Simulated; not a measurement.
# Charge state +1 of V_F (site 1) in K3LuF6 (P2_1/c), part 2 of 2

One charge state (+1) of a vacancy in K3LuF6 (P2_1/c), run in a cell of 60 host atoms with 1 F taken out.

Plane-wave PAW DFT, PBEsol; relaxation and single points of a defect supercell at fixed charge in a uniform background.

So far: The starting structure; Geometry, PBEsol.

## 3. Single point

Level of this step: plane-wave PAW DFT, PBEsol; single point of a charged defect supercell on the structure relaxed with PBEsol.

Defect states can disperse in a cell of this size, so the energy is taken again at a 2×2×2 shifted mesh, on the relaxed structure. This run also reports how far each state near the gap is spread.

The sampling is now a 2×2×2 shifted mesh.

Input file qp1.point/input.yaml:

```yaml
crystal:
  checkpoint: "../qp1.relax.run"
  host: checkpoint
total_charge: 1
basis:
  ecutwfc: 420
  xc_grid: 2
hamiltonian:
  xc: pbesol
kpoints:
  mp_grid: { grid: [2, 2, 2], shift: [0.5, 0.5, 0.5] }
scf:
  occupations: { method: fermi_dirac, width: 0.01 }
  max_iter: 100
output:
  forces: true
  eigenvalues: true
  charged_corrections:
    epsilon: [2.05, 2.05, 2.03]
    static_epsilon: [[8.0, 0.0, -3.17], [0.0, 7.7, 0.0], [-3.17, 0.0, 16.17]]
    defect_position: [0.665593, 0.655732, 0.450682]
  eigenstates: { localisation: true }
  populations: true
  band_densities: [{ bands: [v1, v1] }, { bands: [c1, c1] }]
  write_density: true
  write_potential: true
  volumetric_format: npy
checkpoint:
  read: "../qp1.relax.run"
  write: "../qp1.point.run"
  compress: false
  write_wavefunctions: false
  write_every: 100000
```

Run with:

```
dft run input.yaml --threads 4 --pin off --max-ram 7536MiB --backend cpu --events-out ev --progress --plain --runs-dir out
```

Numbers of over 12 decimals in the logs are rounded to 6 here.

What it wrote:

```text
[...]
crystal.checkpoint: the structure is that of <dir>, a `relax` run, at its step 13: its result, under pbesol at a charge of 1 e; 59 atoms read, 0 with a starting moment; crystal.structure_sha256 for this input is
Lu: projections on atomic orbitals take those of the free atom [Kr 4d10] 4f14 5s2 5p6 5d1 6s2, of charge +0.00 (hamiltonian.pseudopotentials.projection_atoms); the dataset's partial waves leave at most 5.1e-5 of an orbital's norm unspanned inside its sphere
[...]
Crystal: 59 atoms, lattice volume = 1085.110 Å³
Basis set: ecut = 420 eV, 21221 PW (Γ), exchange–correlation on 192×128×150 points (8 copies of the dense FFT grid, shifted against one another)
Bands: 337, of which v1, the nominal top of the filled ones, is band 278 counted from 1 (277 counted from 0)
Symmetry: 1 space group operations
[...]
k-points: 4 of 8 (time reversal used)
[...]
Stability of the state it starts from, as read at its close in the unpolarized treatment: not read negative (Ritz values of 1 − χ₀K, real part plus size of imaginary part, from 1.1 to 1.2, by its mixing steps under no symmetry)
[...]
iter 1 solved again at ethr=3.46e-7 eV; its pass at ethr=3.10e-3 eV (dr2=1.92e-3 eV) is discarded
SCF iter   1: F=—  HF=-143074.505057 eV  |F-HF|=—  |Δ(HF+E_count)|=         —  Δρ=2.23e-5  dr2=1.33e-6  ethr=3.46e-7  ⟨swp⟩=6.5  Hψ=9131  notcnv=0
eigensolver tolerance schedule: the retry pair's looser diagonalisation over-reported the residual by 1442.73 of it (diagonalisation noise at 0.19 of the residual, at the tolerance the schedule requests for it); [...]
[...]
SCF iter   2: F=—  HF=-143074.505159 eV  |F-HF|=—  |Δ(HF+E_count)|=   1.02e-4  Δρ=1.09e-5  dr2=3.12e-7  ethr=2.39e-10  ⟨swp⟩=2.8  Hψ=2542  notcnv=0
SCF iter   3: F=-143074.505160 eV  HF=-143074.505160 eV  |F-HF|=1.54e-7  |Δ(HF+E_count)|=   5.82e-7  Δρ=4.82e-6  dr2=8.61e-8  ethr=1.80e-11  ⟨swp⟩=11.5  Hψ=11742  notcnv=0
SCF 1 converged in 3 iterations: F = -143074.505160 eV  dr2 = 8.61e-8
[...]
SCF converged after 3 iterations
Free energy (F): -143074.505160 eV
[...]
Internal energy: -143074.505160 eV  (E = F + TS)
E sigma→0 (E₀):  -143074.505160 eV
Fermi energy:    5.282446 eV
[...]
--- Forces (eV/Å), atoms counted from 1 ---
  atom   1  K      0.00007554     0.00103008    -0.00019582
  atom   2  K      0.00026857     0.00038028    -0.00027364
  [... 2 atoms left out ...]
  atom   5  K     -0.00016462     0.00064522    -0.00007181
  [... 2 atoms left out ...]
  atom   8  K      0.00007134    -0.00076474    -0.00049785
  [... 5 atoms left out ...]
  atom  14  K     -0.00049297    -0.00093726     0.00025490
  [... 3 atoms left out ...]
  atom  18  K     -0.00070414    -0.00063570    -0.00110245
  [... 2 atoms left out ...]
  atom  21  Lu    -0.00116073    -0.00215782     0.00046328
  [... 5 atoms left out ...]
  atom  27  F      0.00044347     0.00144262    -0.00114877
  [... 2 atoms left out ...]
  atom  30  F     -0.00187244     0.00170040     0.00045966
  [... 1 atom left out ...]
  atom  32  F     -0.00021711    -0.00005253    -0.00099212
  [... 6 atoms left out ...]
  atom  39  F      0.00092494    -0.00006810    -0.00027900
  [... 2 atoms left out ...]
  atom  42  F     -0.00047274     0.00090824    -0.00062313
  [... 17 atoms left out ...]
  max |Σ_I F_I| component: 3.81e-5 eV/Å
--- Charged-cell corrections in eV (Makov–Payne, q = +1.000 e, ε = [2.050, 2.050, 2.030] of the electrons, [[8.000, 0.000, -3.170], [0.000, 7.700, 0.000], [-3.170, 0.000, 16.170]] with the ions) ---
[...]
F Makov-Payne    = n/a  (the rows are of the electrons' constant alone; dft place-levels tells what screens the charge)
[...]
--- Band table (eV) ---
[...]
[... further k-points left out ...]
--- Löwdin populations: 59 sites ---
  site symbol       q [e]
     0      K      8.1348
     1      K      8.1369
  [... 2 atoms left out ...]
     4      K      8.1332
  [... 2 atoms left out ...]
     7      K      8.1290
  [... 5 atoms left out ...]
    13      K      8.1226
  [... 3 atoms left out ...]
    17      K      8.1246
  [... 2 atoms left out ...]
    20     Lu     23.7351
  [... 5 atoms left out ...]
    26      F      7.5398
  [... 2 atoms left out ...]
    29      F      7.5319
  [... 1 atom left out ...]
    31      F      7.5896
  [... 6 atoms left out ...]
    38      F      7.5658
  [... 2 atoms left out ...]
    41      F      7.5689
  [... 17 atoms left out ...]
  spilling = 0.003038 (of n_electrons = 556.000000)
--- Band densities, each state counted as filled ---
  window                                       electrons  max residual (eV)  cut levels
  bands: [v1, v1]                               2.000000             1.6e-9           0
  bands: [c1, c1]                               2.000000             3.6e-4           0
```

The job ended after 38 s (4 threads of Intel Xeon 6975P-C (Granite Rapids), shared host; peak memory 5.9 GiB; 2.5 min of CPU time).

Under PBEsol at a 2×2×2 shifted mesh the largest force component on this structure is 0.00 eV/Å.

From eigenstates.tsv, first k-point; energies on the run's zero. The participation number counts the atoms that a state is spread over, of 59; bands count from 0.

```tsv
spin	band	energy (eV)	occupation	participation	largest share on	share
both	272	2.463	2.00	3.3	Lu19	0.51
both	273	2.485	2.00	3.9	Lu23	0.44
both	274	2.494	2.00	3.6	Lu20	0.42
both	275	2.505	2.00	2.4	Lu20	0.64
both	276	2.513	2.00	2.8	Lu23	0.56
both	277	2.532	2.00	2.1	Lu20	0.67
both	278	8.194	0.00	24.9	F30	0.10
both	279	8.695	0.00	45.9	K14	0.04
both	280	9.310	0.00	18.8	F30	0.12
both	281	9.560	0.00	34.5	Lu21	0.08
both	282	9.741	0.00	25.0	Lu21	0.11
```

Under PBEsol at the first k-point of a 2×2×2 shifted mesh, the highest filled state is spread over 2 of 59 atoms, and the lowest empty one, 5.66 eV above it, is spread over 25 of 59 atoms.

Löwdin populations of the atoms near the centre, and their excess over far atoms of the same element, which can also hold differences between inequivalent host sites (the log counts sites from 0):

```tsv
atom	distance from the centre (Å)	electrons	excess
F30	1.53	7.532	-0.052
Lu21	2.22	23.735	-0.069
K5	2.48	8.133	0.004
F27	2.72	7.540	-0.044
K14	3.02	8.123	-0.007
F39	3.02	7.566	-0.018
F42	3.07	7.569	-0.015
K8	3.14	8.129	0.000
```

Smooth density of the highest filled band in the ab plane at fractional z = 0.451, through the centre, with atoms of K and Lu and F within 0.45 Å of it.

Ten steps, logarithmic in the rise over the least value, from '0' (-0.01 × 1e-1 Å⁻³) to '9' (7.46 × 1e-1 Å⁻³), each cell a mean:
```
0000000000136663037970000000000000000000
0000000000135321003410000000000000000000
0000000000111000000000000000000000000000
0000000000000000000000000000000000000000
0000000000000000000000000000000000000000
0000000000000000000000000000000000000000
0000000000000000000000000000000000000000
0000000000000000000000000000000000000000
0000000000000000000000000000000000000000
0000000000000000000000000000000000000000
0000000000000000000000000000000000000000
0000000000000000000000000000000000000000
0000000000000000000000000000000000000000
0000000000000000000000000000000000000000
0000001100000000000000000000000000000000
0100122100000000000001000000000000000000
1100012000000000000012100000000000000001
0000000000000000001342100000000000000001
0000000000000000002563000000000000000000
0000000000000000001341000000000000000000
0000000000000000000000000000000000000000
0000000000000000000322100000000000000000
0000000000000011014676100000000000000000
0000000000012253158984000000000000000000
```
Columns run along a (14.1 Å), rows up along b (9.0 Å). Atoms in or near the plane, at fractional coordinates: K at (0.51, 0.49), Lu at (0.17, 0.33), Lu at (0.84, 0.68), F at (0.17, 0.58), F at (0.50, 0.25), F at (0.00, 0.31), F at (0.33, 0.97).

Smooth density of the lowest empty band in the ab plane at fractional z = 0.451, through the centre, with atoms of K and Lu and F within 0.45 Å of it.

Ten steps, logarithmic in the rise over the least value, from '0' (0.00 × 1e-2 Å⁻³) to '9' (2.59 × 1e-2 Å⁻³), each cell a mean:
```
7655422222115662000212444456666543356777
7665310122114530110023455667776457447787
7664122122100101222234566777876389557888
7653243122211122222234567788887466368888
7653243122222222222235677889998754578887
6653010122222222222345678899999865568877
5553211112222222222345778899999767646665
5554310001222222223346778899998589645434
5544312320122222222235678888876377455334
5543215630122222221122577776544345776544
5443126620222222212553467653324678887655
5443202201222222212664356532425788887765
4433210012221112221452355532257888887765
3333210012210012221111345544567888887654
2212111012100012222111344556678888877642
7411022012100012222100134556778888776437
8411022022110112221134124556777777654259
6222101222211122221267224556677654332047
2333222232222222221266124555665345411112
4443222333222222221121134455542477513333
5443222233222222221001344444430565345555
5543222232221111221002343323331244556666
6543322222210000110101333223444455666666
6654332222102441000211333334555555566777
```
Columns run along a (14.1 Å), rows up along b (9.0 Å). Atoms in or near the plane, at fractional coordinates: K at (0.51, 0.49), Lu at (0.17, 0.33), Lu at (0.84, 0.68), F at (0.17, 0.58), F at (0.50, 0.25), F at (0.00, 0.31), F at (0.33, 0.97).

Valence density in the ab plane at fractional z = 0.451, through the centre, with atoms of K and Lu and F within 0.45 Å of it. It is the smooth field of the valence electrons, not physical close to the nuclei.

Ten steps, logarithmic in the rise over the least value, from '0' (0 e/Å³) to '9' (16 e/Å³), each cell a mean:
```
0000001100148985347864101100000123320000
0000123321247863234431000000000256521000
0001345431124431111110000000001356521000
0002456531011110001100000000001344310000
0002455420000000001100000000001233321000
0001333210000000001100000000001356641000
1000111110000000000000000000002589852111
1000012232100000000000000000012699842222
1000024663100000000111000000112577521222
0000147874100000002343200012222344211111
0000257863100000024565310124432111000000
0000135531000000135665310135531000000000
0000123321000100135654100123321000000000
1111134431112210123432000011100000000001
4422478752123210011111000000000000000013
8643589852223210000122210000000000000136
9743588631122100001355310000000001100258
7522455310010000013687420000000123311257
4211122100000000013787410000001345431134
1000111000000000013554200000002466531011
0000111000000000012332100000012566420000
0000110000000111113443111111012444310000
0000100000012443225775211211001222100000
0000000000135775347985211110000011110000
```
Columns run along a (14.1 Å), rows up along b (9.0 Å). Atoms in or near the plane, at fractional coordinates: K at (0.51, 0.49), Lu at (0.17, 0.33), Lu at (0.84, 0.68), F at (0.17, 0.58), F at (0.50, 0.25), F at (0.00, 0.31), F at (0.33, 0.97).

## 4. Outcome

```json
{
  "charge": "+1",
  "total moment": "none, the run has no spin polarisation",
  "energy gained in the first finished relaxation of this state as set up": "1.52 eV, from the randomly displaced start",
  "largest displacement from the ideal sites": "1.67 Å",
  "atoms nearest to the centre": "F 1.53, Lu 2.22, K 2.48, F 2.72, K 3.02, F 3.02, F 3.07 Å",
  "highest filled state at the first k-point": "spread over 2 of 59 atoms",
  "lowest empty state at the first k-point": "5.66 eV above it, spread over 25 of 59 atoms"
}
```

At charge +1 the cell relaxes by 1.52 eV from its start (a figure that depends in part on that start) in its first finished relaxation; after the last one (PBEsol) atoms stand up to 1.67 Å from the ideal sites; at the first k-point the highest filled state is spread over 2 of 59 atoms and the lowest empty one lies 5.66 eV above it. The energy fell by 1.521 eV from the randomly displaced start; against the sites as typed, F30 ends farthest off, by 1.67 Å, once the mean shift is taken out. Atoms in the farther half of the cell moved by 0.11 Å (median): the host may distort by itself, the coarse k-points may move its atoms, or the cell is too small for the defect's strain, so these moves and energies may not be those of an isolated defect. Limits: PBEsol makes the gap too small and tends to spread out bound carriers; spin–orbit coupling, which can matter with heavy atoms, is left out.

[Logs are printed without paths, hosts, clocks, repeated set-up lines and the standing remarks that a program may print on its own settings, such as how far it seeks lower states.]

[Hosts, paths, dates, database ids (printed as entryN), source tags and the programs' standing remarks are cut or masked in the printed files.]

[A defect's name tells the site on which it was built; relaxed atoms can leave that site.]

[For some hosts the program warned that the k-mesh of the response run may be too coarse for force constants and the static dielectric constant; such warnings are not shown here.]
